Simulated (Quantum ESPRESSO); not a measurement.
# BN (F-43m): modes at Γ and the response to a field, part 2 of 2

Aim: the zone-centre modes of BN (F-43m).

Quantum ESPRESSO 7.5; DFT LDA, scalar-relativistic, plane waves, PseudoDojo norm-conserving pseudopotentials.

So far. Step 2 (A first look): A gap of 4.4 eV opens on this mesh, so the crystal is taken as an insulator; the start stands at -14 GPa. Step 4 (Ground state): The cell stands at 0.028 GPa, close enough for phonons.

### 5. Zone-centre response

At q = 0 one unit cell holds all displacements; symmetry groups them into irreducible representations that are solved one by one. The response to a field gives ε∞ and the Born charges, which polar modes need.

ph.in reads:

```
phonons
&inputph
   prefix = 'x'
   outdir = './tmp'
   fildyn = 'g.dyn'
   tr2_ph = 1.0d-18
   epsil = .true.
/
0.000000000000 0.000000000000 0.000000000000
```

Started as:

```
$ OMP_NUM_THREADS=1 mpirun -n 4 ph.x -nk 4 -in ph.in > ph.out
```

Log:

```text
[banners, grids, parts of the stress and lines that vanish by symmetry left out]
[banner, memory and clock lines left out]
Program PHONON v.7.5

     ./tmp/x.save/

     IMPORTANT: XC functional enforced from input :
     Exchange-correlation= PW
                           (   1   4   0   0   0   0   0)
     Any further DFT definition will be discarded
     Please, verify this is what you really want

     G-vector sticks info

     Reading collected, re-writing distributed wavefunctions in ./tmp/

     Number and degeneracy of irreps per q-point
       N         xq(1)         xq(2)         xq(3)   N irreps
       1   0.000000000   0.000000000   0.000000000       2
        3   3

     Calculation of q =    0.0000000   0.0000000   0.0000000

     phonons

     bravais-lattice index     =            0
     lattice parameter (alat)  =       4.7856  a.u.
     unit-cell volume          =      77.4964 (a.u.)^3
     number of atoms/cell      =            2
     number of atomic types    =            2
     kinetic-energy cut-off    =      92.0000  Ry
     charge density cut-off    =     368.0000  Ry
     convergence threshold     =      1.0E-18
     beta                      =       0.7000
     number of iterations used =            4
     Exchange-correlation= PW
                           (   1   4   0   0   0   0   0)

     celldm(1)=    4.78555  celldm(2)=    0.00000  celldm(3)=    0.00000
     celldm(4)=    0.00000  celldm(5)=    0.00000  celldm(6)=    0.00000

     crystal axes: (cart. coord. in units of alat)
               a(1) = ( -0.7071  0.0000  0.7071 )
               a(2) = (  0.0000  0.7071  0.7071 )
               a(3) = ( -0.7071  0.7071  0.0000 )

     reciprocal axes: (cart. coord. in units 2 pi/alat)
               b(1) = ( -0.7071 -0.7071  0.7071 )
               b(2) = (  0.7071  0.7071  0.7071 )
               b(3) = ( -0.7071  0.7071 -0.7071 )

     Atoms inside the unit cell:

     Cartesian axes

     site n.  atom      mass           positions (alat units)
        1  B      10.8100   tau(    1) = (    0.00000    0.00000    0.00000  )
        2  N      14.0070   tau(    2) = (   -1.06066    1.06066    1.06066  )

     Computing dynamical matrix for
                    q = (   0.0000000   0.0000000   0.0000000 )

     25 Sym.Ops. (with q -> -q+G )

     G cutoff =  213.4776  (   9257 G-vectors)     FFT grid: ( 30, 30, 30)
     number of k points=    72
                       cart. coord. in units 2pi/alat
        k(    1) = (   0.0000000   0.0000000   0.0000000), wk =   0.0011574
        k(    2) = (  -0.0589256   0.0589256  -0.0589256), wk =   0.0092593
        k(    3) = (  -0.1178511   0.1178511  -0.1178511), wk =   0.0092593
        [... further k-points left out ...]

     PseudoPot. # 1 for B  read from file:
     ./pseudo/B.upf
     Pseudo is Norm-conserving + core correction, Zval =  3.0
     Using radial grid of 1498 points,  4 beta functions with:
                l(1) =   0
                l(2) =   0
                l(3) =   1
                l(4) =   1

     PseudoPot. # 2 for N  read from file:
     ./pseudo/N.upf
     Pseudo is Norm-conserving + core correction, Zval =  5.0
     Using radial grid of 1058 points,  4 beta functions with:
                l(1) =   0
                l(2) =   0
                l(3) =   1
                l(4) =   1

     Mode symmetry, T_d (-43m)  point group:

     Electric field:
     Dielectric constant
     Born effective charges as d Force / d E

     Atomic displacements:
     There are    2 irreducible representations

     Representation     1      3 modes -  To be done

     Representation     2      3 modes -  To be done

     Alpha used in Ewald sum =   2.8000

     Electric Fields Calculation

      iter #   1   av.it.:   6.6
      thresh= 1.000E-02 alpha_mix =  0.700 |ddv_scf|^2 =  3.632E-08

      iter #   2   av.it.:  10.8
      thresh= 1.906E-05 alpha_mix =  0.700 |ddv_scf|^2 =  3.599E-10

      iter #   3   av.it.:  11.2
      thresh= 1.897E-06 alpha_mix =  0.700 |ddv_scf|^2 =  1.881E-11

      iter #   4   av.it.:  11.3
      thresh= 4.337E-07 alpha_mix =  0.700 |ddv_scf|^2 =  6.667E-14

      iter #   5   av.it.:  10.5
      thresh= 2.582E-08 alpha_mix =  0.700 |ddv_scf|^2 =  1.415E-16

      iter #   6   av.it.:  10.9
      thresh= 1.190E-09 alpha_mix =  0.700 |ddv_scf|^2 =  1.335E-18

      iter #   7   av.it.:  11.2
      thresh= 1.156E-10 alpha_mix =  0.700 |ddv_scf|^2 =  5.119E-21

     End of electric fields calculation

          Dielectric constant in cartesian axis

          (       4.506766137      -0.000000000       0.000000000 )
          (      -0.000000000       4.506766137       0.000000000 )
          (       0.000000000      -0.000000000       4.506766137 )

          Effective charges (d Force / dE) in cartesian axis without acoustic sum rule applied (asr)

           atom    1  B     Mean Z*:        1.87837
      Ex  (        1.87837       -0.00000       -0.00000 )
      Ey  (       -0.00000        1.87837        0.00000 )
      Ez  (       -0.00000        0.00000        1.87837 )
           atom    2  N     Mean Z*:       -1.87840
      Ex  (       -1.87840       -0.00000        0.00000 )
      Ey  (       -0.00000       -1.87840        0.00000 )
      Ez  (        0.00000        0.00000       -1.87840 )

          Effective charges Sum: Mean:       -0.00003
             -0.00003       -0.00000       -0.00000
             -0.00000       -0.00003        0.00000
              0.00000        0.00000       -0.00003

          Effective charges (d Force / dE) in cartesian axis with asr applied:
           atom    1  B     Mean Z*:        1.87838
      E*x (        1.87838        0.00000       -0.00000 )
      E*y (        0.00000        1.87838       -0.00000 )
      E*z (       -0.00000       -0.00000        1.87838 )
           atom    2  N     Mean Z*:       -1.87838
      E*x (       -1.87838       -0.00000        0.00000 )
      E*y (       -0.00000       -1.87838        0.00000 )
      E*z (        0.00000        0.00000       -1.87838 )

     Representation #   1 modes #   1   2   3

     Self-consistent Calculation

      iter #   1   av.it.:   7.7
      thresh= 1.000E-02 alpha_mix =  0.700 |ddv_scf|^2 =  8.614E-07

      iter #   2   av.it.:  11.2
      thresh= 9.281E-05 alpha_mix =  0.700 |ddv_scf|^2 =  2.588E-09

      iter #   3   av.it.:  11.3
      thresh= 5.087E-06 alpha_mix =  0.700 |ddv_scf|^2 =  1.810E-10

      iter #   4   av.it.:  11.3
      thresh= 1.345E-06 alpha_mix =  0.700 |ddv_scf|^2 =  9.637E-13

      iter #   5   av.it.:  11.0
      thresh= 9.817E-08 alpha_mix =  0.700 |ddv_scf|^2 =  1.060E-14

      iter #   6   av.it.:  11.0
      thresh= 1.030E-08 alpha_mix =  0.700 |ddv_scf|^2 =  1.754E-17

      iter #   7   av.it.:  10.9
      thresh= 4.188E-10 alpha_mix =  0.700 |ddv_scf|^2 =  9.311E-19

     End of self-consistent calculation

     Convergence has been achieved

     Representation #   2 modes #   4   5   6

     Self-consistent Calculation

      iter #   1   av.it.:   6.4
      thresh= 1.000E-02 alpha_mix =  0.700 |ddv_scf|^2 =  2.639E-08

      iter #   2   av.it.:  11.0
      thresh= 1.624E-05 alpha_mix =  0.700 |ddv_scf|^2 =  5.869E-10

      iter #   3   av.it.:  10.9
      thresh= 2.423E-06 alpha_mix =  0.700 |ddv_scf|^2 =  1.132E-11

      iter #   4   av.it.:  10.9
      thresh= 3.364E-07 alpha_mix =  0.700 |ddv_scf|^2 =  2.363E-13

      iter #   5   av.it.:  10.9
      thresh= 4.861E-08 alpha_mix =  0.700 |ddv_scf|^2 =  6.254E-16

      iter #   6   av.it.:  11.6
      thresh= 2.501E-09 alpha_mix =  0.700 |ddv_scf|^2 =  1.118E-18

      iter #   7   av.it.:  10.6
      thresh= 1.057E-10 alpha_mix =  0.700 |ddv_scf|^2 =  8.322E-20

     End of self-consistent calculation

     Convergence has been achieved

     Number of q in the star =    1
     List of q in the star:
          1   0.000000000   0.000000000   0.000000000

          Dielectric constant in cartesian axis

          (       4.506766137      -0.000000000       0.000000000 )
          (      -0.000000000       4.506766137       0.000000000 )
          (       0.000000000      -0.000000000       4.506766137 )

          Effective charges (d Force / dE) in cartesian axis without acoustic sum rule applied (asr)

           atom    1  B     Mean Z*:        1.87837
      Ex  (        1.87837       -0.00000       -0.00000 )
      Ey  (       -0.00000        1.87837        0.00000 )
      Ez  (       -0.00000        0.00000        1.87837 )
           atom    2  N     Mean Z*:       -1.87840
      Ex  (       -1.87840       -0.00000        0.00000 )
      Ey  (       -0.00000       -1.87840        0.00000 )
      Ez  (        0.00000        0.00000       -1.87840 )

          Effective charges Sum: Mean:       -0.00003
             -0.00003       -0.00000       -0.00000
             -0.00000       -0.00003        0.00000
              0.00000        0.00000       -0.00003

          Effective charges (d Force / dE) in cartesian axis with asr applied:
           atom    1  B     Mean Z*:        1.87838
      E*x (        1.87838        0.00000       -0.00000 )
      E*y (        0.00000        1.87838       -0.00000 )
      E*z (       -0.00000       -0.00000        1.87838 )
           atom    2  N     Mean Z*:       -1.87838
      E*x (       -1.87838       -0.00000        0.00000 )
      E*y (       -0.00000       -1.87838        0.00000 )
      E*z (        0.00000        0.00000       -1.87838 )

     Diagonalizing the dynamical matrix

     q = (    0.000000000   0.000000000   0.000000000 )

 **************************************************************************
     freq (    1) =      -0.069488 [THz] =      -2.317885 [cm-1]
     freq (    2) =      -0.069488 [THz] =      -2.317885 [cm-1]
     freq (    3) =      -0.069488 [THz] =      -2.317885 [cm-1]
     freq (    4) =      32.036583 [THz] =    1068.625397 [cm-1]
     freq (    5) =      32.036583 [THz] =    1068.625397 [cm-1]
     freq (    6) =      32.036583 [THz] =    1068.625397 [cm-1]
 **************************************************************************

     Mode symmetry, T_d (-43m)  point group:

     freq (   1-   3) =         -2.3  [cm-1]   --> T_2  G_15 P_4   I+R
     freq (   4-   6) =       1068.6  [cm-1]   --> T_2  G_15 P_4   I+R
```

The job ended after 34 s (4 MPI ranks of Arm Neoverse V1, shared host; 2.3 min of CPU time).

This step gave:

| Item | Value |
| --- | --- |
| miss of the charge sum rule | 3.00e-5 e |
| largest acoustic frequency at the zone centre before the sum rule | -2.32 cm⁻¹ |
| highest optical zone-centre mode (no LO-TO term) | 1069 cm⁻¹ |
| lowest optical zone-centre mode | 1069 cm⁻¹ |
| mean high-frequency dielectric constant | 4.507 |
| largest Born charge in size (third of the trace) | 1.878 e |

Born charge (rows field, columns displacement), before the sum rule (e), principal values of the symmetric part by kind of site:

| atom | atoms with these values | low | middle | high | mean |
| --- | --- | --- | --- | --- | --- |
| B1 | 1 | 1.88 | 1.88 | 1.88 | 1.88 |
| N2 | 1 | -1.88 | -1.88 | -1.88 | -1.88 |

In full for B1:

```
1.88 0.00 0.00
0.00 1.88 0.00
0.00 0.00 1.88
```

High-frequency dielectric tensor:

```
4.51 0.00 0.00
0.00 4.51 0.00
0.00 0.00 4.51
```

The acoustic modes at Γ come out as far as 2.3 cm⁻¹ from zero, where they should vanish, a small numerical error; the Born charges miss their sum rule by 3.0e-5 e, which is good.

### 6. Zone-centre analysis

A rigid shift of the crystal must cost nothing, but grids and finite bases break this; the acoustic sum rule is imposed before the matrix is diagonalised again. With Born charges the intensities follow, and the static dielectric tensor.

dynmat.in reads:

```
&input
   fildyn = 'g.dyn'
   asr = 'simple'
   fileig = 'dynmat.eig'
   lperm = .true.
/
```

Started as:

```
$ dynmat.x -in dynmat.in > dynmat.out
```

Log:

```text
[banner, memory and clock lines left out]
Program DYNMAT v.7.5

     Reading Dynamical Matrix from file g.dyn
     ...Force constants read
     ...epsilon and Z* read
     A direction for q was not specified:TO-LO splitting will be absent

     Polarizability (A^3 units)
     multiply by 0.461059 for Clausius-Mossotti correction
         3.204657   -0.000000    0.000000
        -0.000000    3.204657   -0.000000
         0.000000    0.000000    3.204657

     IR activities are in (D/A)^2/amu units

# mode   [cm-1]    [THz]      IR
    1      0.00    0.0000    0.0000
    2      0.00    0.0000    0.0000
    3      0.00    0.0000    0.0000
    4   1068.63   32.0366   13.3418
    5   1068.63   32.0366   13.3418
    6   1068.63   32.0366   13.3418

Electronic dielectric permittivity tensor (relative, adimensional)
         4.506766   -0.000000    0.000000
        -0.000000    4.506766   -0.000000
         0.000000    0.000000    4.506766

 ... with zone-center polar mode contributions
         6.676627    0.000000    0.000000
         0.000000    6.676627    0.000000
         0.000000    0.000000    6.676627
```

Elapsed: 0.46 s, on 1 thread.

This step gave:

```yaml
mean_static_dielectric_constant: 6.677
```

Unit eigenvectors of the mass-weighted matrix after the sum rule; no LO-TO term. The modes at Γ (shares of kinetic energy by element, %):

| mode | frequency (cm⁻¹) | symmetry | B % | N % |
| --- | --- | --- | --- | --- |
| 1 | 0.0 | acoustic | 44 | 56 |
| 2 | 0.0 | acoustic | 44 | 56 |
| 3 | 0.0 | acoustic | 44 | 56 |
| 4 | 1068.6 | T2 | 56 | 44 |
| 5 | 1068.6 | T2 | 56 | 44 |
| 6 | 1068.6 | T2 | 56 | 44 |

Displacements in mode 5 (1068.6 cm⁻¹), the largest set to 1:
```
B1   0.00  0.00  1.00
N2   0.00  0.00 -0.77
```

Degenerate modes summed, no LO-TO term. Lines of the infrared spectrum (strongest = 100):

| position (cm⁻¹) | lines merged | label | IR intensity, relative |
| --- | --- | --- | --- |
| 1069 | 3 | T2 | 100 |

Static dielectric tensor (ions relaxed, fixed cell):

```
6.68 0.00 0.00
0.00 6.68 0.00
0.00 0.00 6.68
```

The rule moves no optical mode by more than 0.1 cm⁻¹.

### 7. The LO-TO splitting (1 0 0)

A longitudinal polar mode sets up a macroscopic field that stiffens it; the term hangs on the direction from which q goes to zero.

dynmat.in reads:

```
&input
   fildyn = 'g.dyn'
   asr = 'simple'
   fileig = 'dynmat.eig'
   q(1) = 1.0
   q(2) = 0.0
   q(3) = 0.0
/
```

Started as:

```
$ dynmat.x -in dynmat.in > dynmat.out
```

Log:

```text
[banner, memory and clock lines left out]
Program DYNMAT v.7.5

     Reading Dynamical Matrix from file g.dyn
     ...Force constants read
     ...epsilon and Z* read

     Polarizability (A^3 units)
     multiply by 0.461059 for Clausius-Mossotti correction
         3.204657   -0.000000    0.000000
        -0.000000    3.204657   -0.000000
         0.000000    0.000000    3.204657

     IR activities are in (D/A)^2/amu units

# mode   [cm-1]    [THz]      IR
    1      0.00    0.0000    0.0000
    2      0.00    0.0000    0.0000
    3      0.00    0.0000    0.0000
    4   1068.63   32.0366   13.3418
    5   1068.63   32.0366   13.3418
    6   1300.69   38.9936   13.3418
```

Run time: 0.45 s. Hardware: 1 thread.

Read from the output:

| Item | Value |
| --- | --- |
| highest mode moved by the LO-TO term | 1301 cm⁻¹ |

Zone-centre frequencies as printed; negative means imaginary. Modes:

| mode | frequency (cm⁻¹) |
| --- | --- |
| 1 | 0 |
| 2 | 0 |
| 3 | 0 |
| 4 | 1069 |
| 5 | 1069 |
| 6 | 1301 |

The field moves one mode, from 1069 to 1301 cm⁻¹; the others stay.

### 8. Outcome

```yaml
volume_per_atom: 5.74 Å³
gap_on_the_k_mesh: 4.46 eV
highest_optical_zone_centre_mode_no_lo_to_term: 1069 cm⁻¹
highest_mode_moved_by_the_lo_to_term: 1301 cm⁻¹
mean_high_frequency_dielectric_constant: 4.51
largest_born_charge_in_size_third_of_the_trace: 1.88 e
mean_static_dielectric_constant: 6.68
imaginary_optical_modes_at_the_zone_centre_no_q_mesh_in_this_session: none
```

**Reading.** At the LDA level the optical modes of BN (F-43m) at the zone centre (no LO-TO term) lie at 1069 cm⁻¹. Along the directions run, the highest mode that the macroscopic field moves lies at 1301 cm⁻¹. Lattice motion raises the mean dielectric constant from 4.507 to 6.677. The Lyddane-Sachs-Teller relation holds: (ωLO/ωTO)² is 1.48 and ε₀/ε∞ is 1.48. These are harmonic frequencies at zero temperature: anharmonic shifts and linewidths and thermal expansion are left out. The structure comes from a database and need not be the phase that is stable at ambient conditions.

[Host names and launcher messages were left out of these logs when they were recorded.]

[Logs are printed without paths, hosts, clocks, repeated set-up lines and the standing remarks that a program may print on its own settings, such as how far it seeks lower states.]

[Hosts, paths, dates, database ids (printed as entryN), source tags and the programs' standing remarks are cut or masked in the printed files.]
